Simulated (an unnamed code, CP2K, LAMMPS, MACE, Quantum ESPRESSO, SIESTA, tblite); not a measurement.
# Bulk modulus of glassy 45P2O5-55ZnO (mol %) (85 atoms) across programs

Aim: pressure against volume for glassy 45P2O5-55ZnO (mol %) (85 atoms), with plane waves as the reference.

The results are calculated values.

### Step 1. The structure

The cell holds 85 atoms (18 P, 11 Zn and 56 O), with edges of 10.76, 10.76 and 10.76 Å. Recipe: 85 atoms (18 P, 11 Zn, 56 O) placed at random at 3.06 g/cm³, melted at 4000 K for 10 ps at fixed volume with the Morse and Coulomb pair potential with partial charges (Pedone, Malavasi, Menziani, Cormack and Segre, J. Phys. Chem. B 110, 11780 (2006)). Quenched from 4000 K to 300 K at 500 K/ps and fixed volume, held 10 ps at zero pressure, then minimised at fixed cell. Then the atoms were relaxed with MACE MP-0b3 medium in the fixed cell.

Bonds by pair of elements; cutoffs follow the first minimum of g(r), held within bounds set by covalent radii, and pairs that aren't listed don't count as bonded:

```csv
pair A-B,cutoff (Å),bonds,mean length (Å),spread (Å),shortest (Å),B about A,A about B
O-P,2.11,73,1.56,0.069,1.48,1.30,4.06
O-Zn,2.48,46,2.02,0.09,1.91,0.821,4.18
```

### Step 2. The reference input

Quantum ESPRESSO 7.5: Kohn-Sham DFT, PBE, SSSP efficiency 1.3.0 pseudopotentials, plane waves. Its input, pw.in, for the unchanged cell:

```
&control
  calculation = 'scf'
  pseudo_dir = './pseudo'
  outdir = './tmp'
  disk_io = 'none'
  tprnfor = .true.
  tstress = .true.
/
&system
  ibrav = 0
  nat = 85
  ntyp = 3
  ecutwfc = 60
  ecutrho = 480
  nosym = .true.
  occupations = 'smearing'
  smearing = 'fd'
  degauss = 0.003675
/
&electrons
  conv_thr = 4.3e-07
  electron_maxstep = 100
  mixing_beta = 0.4
  mixing_mode = 'plain'
  diagonalization = 'david'
/
ATOMIC_SPECIES
P 30.974 P.upf
Zn 65.380 Zn.upf
O 15.999 O.upf
CELL_PARAMETERS angstrom
10.75906 0.00000 0.00000
0.00000 10.75906 0.00000
0.00000 0.00000 10.75906
ATOMIC_POSITIONS crystal
P 0.67926 0.95501 0.08327
P 0.16653 0.40043 0.00092
P 0.70417 0.01647 0.43891
P 0.12903 0.83477 0.82621
[... 79 atom lines left out ...]
O 0.66475 0.97279 0.75471
O 0.79129 0.69138 0.77822
K_POINTS gamma
```

```console
$ OMP_NUM_THREADS=1 mpirun -np 2 pw.x -in pw.in > output.txt
```

The job ended after 6.8 min (2 MPI ranks of Intel Xeon Platinum 8375C at 2.90GHz (Ice Lake), shared host; peak memory 3.6 GiB; 14 min of CPU time).

It converged with an r.m.s. force component of 0.17 eV/Å and a pressure of 0.060 GPa.

### Step 3. Levels of theory

Every level solves the same cells as single points. CPU time is summed over a level's finished runs, on a host shared with the other runs, so it is rough; the force column is the median over cells of the r.m.s. difference of force components from the reference.

| level | basis or training data | k-points | runs finished | CPU time | peak memory (GiB) | force difference (meV/Å) |
| --- | --- | --- | --- | --- | --- | --- |
| QE, PBE | plane waves, SSSP efficiency, 60/480 Ry | Γ | 3 of 3 | 40 min | 3.9 | reference |
| CP2K double zeta, PBE | DZVP-MOLOPT-SR, GTH-PBE potentials, 800 Ry | Γ | 3 of 3 | - | - | 137 |
| SIESTA DZP, PBE | DZP orbitals, shift 0.01 Ry, mesh 500 Ry | Γ | 3 of 3 | - | - | 308 |
| tblite GFN1-xTB | tight binding with its own dispersion term | Γ | 3 of 3 | - | - | 480 |
| MACE MP-0b2 small | trained on PBE(+U) plane-wave data | - | 3 of 3 | - | - | 147 |
| MACE MP-0b3 medium | trained on PBE(+U) plane-wave data | - | 3 of 3 | - | - | 169 |

The reference's own r.m.s. force component runs from 169 to 171 meV/Å over these cells. MACE MP-0b3 medium relaxed the atoms, so in the cells that it relaxed its own forces are small, and its entry isn't an independent test there.

### Step 4. Pressure against volume

The cell is scaled evenly, and at each volume MACE MP-0b3 medium relaxes the atoms again before the single points. The unchanged volume is 14.652 Å³ an atom. Pressures in GPa:

```csv
level,-3 %,0,+3 %
"QE, PBE",1.16,0.06,-0.95
"CP2K double zeta, PBE",1.53,0.44,-0.57
"SIESTA DZP, PBE",1.48,0.38,-0.65
tblite GFN1-xTB,1.53,0.65,-0.16
MACE MP-0b2 small,0.06,-0.92,-1.82
MACE MP-0b3 medium,0.03,-0.97,-1.90
```

Energy less that of the unchanged cell at the same level, in meV an atom:

```csv
level,-3 %,+3 %
"QE, PBE",-0.54,3.19
"CP2K double zeta, PBE",-1.32,3.91
"SIESTA DZP, PBE",-7.69,10.01
tblite GFN1-xTB,7.39,-5.04
MACE MP-0b2 small,-1.31,3.84
MACE MP-0b3 medium,-1.43,3.92
```

### Step 5. Moduli

From the three volumes nearest the unchanged one: B from the slope of pressure against ln V and from the curvature of the energy, the pressure that the slope of the energy implies, and the volume change at which the printed pressure crosses zero (a dash if it doesn't within the range).

```csv
level,B from pressures (GPa),B from energies (GPa),printed pressure (GPa),pressure from energies (GPa),zero pressure at (%)
"QE, PBE",35.2,32.1,0.06,-0.68,+0.2
"CP2K double zeta, PBE",35.0,31.6,0.44,-0.95,+1.3
"SIESTA DZP, PBE",35.4,28.2,0.38,-3.23,+1.1
tblite GFN1-xTB,28.2,28.5,0.65,2.26,+2.4
MACE MP-0b2 small,31.2,30.7,-0.92,-0.94,-2.8
MACE MP-0b3 medium,32.1,30.3,-0.97,-0.97,-2.9
```

As a check by hand on the reference: from -3 to +3 % the pressure falls by 2.11 GPa while ln V grows by 0.0600, a ratio of 35.2 GPa.

Gap between the highest filled and the lowest empty level on the runs' k-points, in eV:

```csv
level,-3 %,0,+3 %
"QE, PBE",3.38,3.30,3.20
"CP2K double zeta, PBE",3.31,3.23,3.13
"SIESTA DZP, PBE",3.73,3.64,3.53
```

### Step 6. What came out

The plane-wave reference (PBE) gives a bulk modulus of 35.2 GPa from its pressures, at a volume where its pressure is 0.06 GPa; that pressure crosses zero at +0.2 %. Other programs at PBE: CP2K double zeta, PBE 35.0 GPa (-1 %) and SIESTA DZP, PBE 35.4 GPa (+1 %); their pressures lie +0.32 to +0.38 GPa from the reference's. Learned potentials: MACE MP-0b2 small 31.2 GPa (-11 %) and MACE MP-0b3 medium 32.1 GPa (-9 %); their pressures lie -1.03 to -0.98 GPa from the reference's.

Tight binding: tblite GFN1-xTB 28.2 GPa (-20 %); its pressure lies +0.59 GPa from the reference's. Moduli from the energies run from 28 to 32 GPa and part from those from pressures by as much as -20 % (SIESTA DZP, PBE); they rest on small differences of energy, and for levels other than MACE MP-0b3 medium they hold the work of leftover forces. Printed pressure and the slope of the energy part noticeably for CP2K double zeta, PBE, SIESTA DZP, PBE and tblite GFN1-xTB; the atoms move along a path that isn't these levels' own, so their forces do work along it, and an error in the stress can't be told from that. The reference's gap falls as the cell grows, from 3.38 eV at -3 % to 3.20 eV at +3 %.

**Limits.** The atoms follow MACE MP-0b3 medium, not each level's own minimum, so these moduli only approach relaxed ones and hang on that choice. Three points at finite strain give rough moduli, at the given volume rather than at zero pressure. Pressures at a fixed plane-wave cutoff or in a small atom-centred basis hold some basis error. The quench rate of 500 K/ps is many orders above laboratory rates, so the cell is likely richer in defects and strain than a real sample. The reference samples only Γ, in a cell whose shortest periodic width is 11 Å. The reference isn't exact: its cutoffs and mesh weren't converged further here, and in our tests on small cells the SSSP efficiency potentials stood apart from two norm-conserving sets for C–F bonds most, for P–O and Y–O bonds less. SIESTA's automatically made basis is far from complete, and its potentials were converted by us (checked for H, C, O, Si, Ge and Ca alone). Where levels are smeared, the DFT runs use Fermi–Dirac occupations at 580 K (0.05 eV), and energies are free energies.

[Logs are printed without paths, hosts, clocks, repeated set-up lines and the standing remarks that a program may print on its own settings, such as how far it seeks lower states.]

[Hosts, paths, dates, database ids (printed as entryN), source tags and the programs' standing remarks are cut or masked in the printed files.]
